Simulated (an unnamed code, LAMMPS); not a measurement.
# Which site? a vacancy of P in glassy 62P2O5-33BaO-4SnO2 (mol %) (124 atoms): runs compared

At which site of glassy 62P2O5-33BaO-4SnO2 (mol %) (124 atoms) does a vacancy of P cost least, and what about the site decides it?

Computed with the unnamed code: Kohn-Sham DFT, revPBE, PAW (set soft_2), plane waves.

## 1. The cell as built

The cell holds 124 atoms: 30 P, 8 Ba, 1 Sn and 85 O. Its edges and angles: a = 12.315 Å, b = 12.315 Å, c = 12.315 Å, α = 90.0°, β = 90.0°, γ = 90.0°. 124 atoms (30 P, 8 Ba, 1 Sn, 85 O) placed at random at 3.14 g/cm³, melted at 4000 K for 10 ps at fixed volume with the Morse and Coulomb pair potential with partial charges (Pedone, Malavasi, Menziani, Cormack and Segre, J. Phys. Chem. B 110, 11780 (2006)). Quenched from 4000 K to 300 K at 50 K/ps and fixed volume, held 10 ps at zero pressure.

Limits known from the start: The quench rate of 50 K/ps far exceeds what a furnace or splat quench reaches, so expect more defects and frozen-in strain than in a real sample. The network of bonds at the start is that of the classical potential that made the cell, and needn't be the one that DFT or experiment would give. Sampling is at Γ alone, for a cell whose shortest periodic width is 12 Å. The levels lack spin–orbit coupling, which is large for the heavy elements here.

## 2. The reference run

The reference is a single point at the end of the relaxation.

Every defect cell starts from the geometry of this run and is relaxed in the fixed cell.

Its input, with most atom lines left out:

```yaml
crystal:
  lattice:
    - [12.31526, 0.0, 0.0]
    - [0.0, 12.31526, 0.0]
    - [0.0, 0.0, 12.31526]
  atoms:
    - { symbol: P, position: [0.18835, 0.07027, 0.62252] }
    - { symbol: P, position: [0.04948, 0.98389, 0.15028] }
    - { symbol: P, position: [0.83364, 0.0958, 0.09898] }
    - { symbol: P, position: [0.10837, 0.26504, 0.85929] }
    - { symbol: P, position: [0.4872, 0.6078, 0.65042] }
    - { symbol: P, position: [0.46482, 0.53888, 0.98071] }
    - { symbol: P, position: [0.92434, 0.37119, 0.58202] }
    [... atom lines 8 to 124 left out ...]
kpoints:
  mp_grid: { grid: [1, 1, 1] }
hamiltonian:
  xc: revpbe
scf:
  occupations: { method: fixed }
output:
  forces: true
  stress: true
  populations: true
  dos:
    method: { smearing: { sigma: 0.1 } }
    de: 0.1
    projected: { site_lists: { Ba: [Ba], O: [O], P: [P], Sn: [Sn] } }
  eigenvalues: true
  write_density: true
  write_potential: true
  volumetric_format: npy
```

| Quantity | Value |
| --- | --- |
| free energy per atom | -1006.6279 eV/atom |
| r.m.s. force component | 0.01027 eV/Å |
| pressure | 1.205 GPa |

Filled and empty levels are parted by 2.37 eV (at Γ alone); a semilocal functional tends to put such gaps too low. In a disordered cell it changes from sample to sample, and tail or defect levels can set it.

## 3. The runs

Each row is one run, on 4 threads of Arm Neoverse V2, shared host. The free energy is the program's total, comparable only between runs with the same functional, potentials and atoms.

| run | atoms | outcome | ionic steps, all passes | free energy (eV) | time | host memory (GiB) |
| --- | --- | --- | --- | --- | --- | --- |
| Single point at the start | 124 | converged | - | -124803.364 | 28 s | 2.6 |
| Relaxation | 124 | converged | 52 | -124821.856 | 16 min | 2.6 |
| Single point at the relaxed geometry | 124 | converged | - | -124821.856 | 47 s | 2.8 |
| Vacancy of P, site P11 | 123 | cut at the time limit | 13 | -124053.108 | 30 min | 4.9 |
| Vacancy of P, site P16 | 123 | cut at the time limit | 14 | -124054.852 | 21 min | 4.8 |
| Vacancy of P, site P10 | 123 | cut at the time limit | 8 | -124051.768 | 13 min | 4.8 |
| Vacancy of P, site P5 | 123 | cut at the time limit | 3 | - | 6.7 min | 4.9 |

In some runs the program notes that the exchange-correlation potential is rough where the density is thin.

The surroundings of site P16, the cheapest one, where its relaxation stopped: 12 atoms, nearest first, with positions taken from that point. Atoms keep their numbers of the cell before the removal, where the removed atom was number 16.

| atom | x | y | z | distance (Å) | bonds |
| --- | --- | --- | --- | --- | --- |
| O87 | 0.82 | 0.78 | -1.31 | 1.73 | 2 |
| O124 | -1.20 | 1.46 | 0.71 | 2.02 | 2 |
| O102 | 0.80 | -1.71 | -0.92 | 2.10 | 1 |
| O61 | -2.20 | -0.71 | -0.75 | 2.43 | 1 |
| O59 | 2.22 | 0.85 | 1.52 | 2.82 | 2 |
| P29 | 0.83 | 0.40 | -2.76 | 2.91 | 4 |
| O109 | -0.38 | -0.75 | 2.93 | 3.05 | 1 |
| P30 | -2.07 | -2.18 | -0.86 | 3.13 | 4 |
| P1 | -2.53 | 1.40 | 1.41 | 3.22 | 4 |
| P10 | 1.99 | -2.54 | -0.41 | 3.25 | 4 |
| O88 | -0.42 | -0.53 | -3.19 | 3.26 | 2 |
| Ba38 | -0.09 | 3.24 | -0.69 | 3.31 | 6 |

The column of bonds counts only the pairs O-P within 2.08 Å, O-Ba within 3.29 Å, O-Sn within 2.62 Å; other neighbours, such as metal atoms beside each other in a compound, aren't counted, and periodic images can show an atom twice.

## 4. The sites compared

All these cells hold the same atoms, so their energies can be compared with no chemical potential.

| site | neighbours | mean distance (Å) | atoms within 6 Å | energy over the best site (eV) | before relaxation (eV) | gain on relaxing (eV) |
| --- | --- | --- | --- | --- | --- | --- |
| P16 * | O5 | 1.67 | 58 | 0.00 | 0.00 | 3.13 |
| P11 * | O4 | 1.57 | 60 | 1.74 | 1.00 | 2.39 |
| P10 * | O4 | 1.57 | 56 | 3.08 | 1.89 | 1.94 |

* The relaxation didn't finish, so this cell's energy would fall further, and differences against it can move either way. Neighbours are those of the relaxed host within 2.11 Å (O-P); other pairs aren't counted. 1 further site gave no usable run.

## 5. Outcome

The cheapest site is P16 (5 neighbours, O5, relaxation unfinished); the dearest, P10 (4 neighbours, O4, relaxation unfinished), costs 3.1 eV more. By coordination the energies over the best site are 1.74 to 3.08 eV with 4 neighbours and 0.00 eV with 5 neighbours. At P11 (largest move 1.6 Å) other atoms changed place, so the end state is more than the plain defect. Relaxation gains 1.9 to 3.1 eV and leaves the best site the same.

**Limits.** Defects are neutral and interact with their images. The reference ran with fixed occupations, but 3 of the 3 defect cells with fermi-dirac smearing of 0.025 eV, spin polarised. In a disordered cell the relaxation can also rearrange atoms far from the site. In the spin-polarised runs the search for a state of lower energy was switched off. Only 3 of the 30 P sites were tried; unless symmetry makes the others alike to these, a cheaper one may exist.

The DFT runs together took 88 min of wall time.

[Logs are printed without paths, hosts, clocks, repeated set-up lines and the standing remarks that a program may print on its own settings, such as how far it seeks lower states.]

[Hosts, paths, dates, database ids (printed as entryN), source tags and the programs' standing remarks are cut or masked in the printed files.]
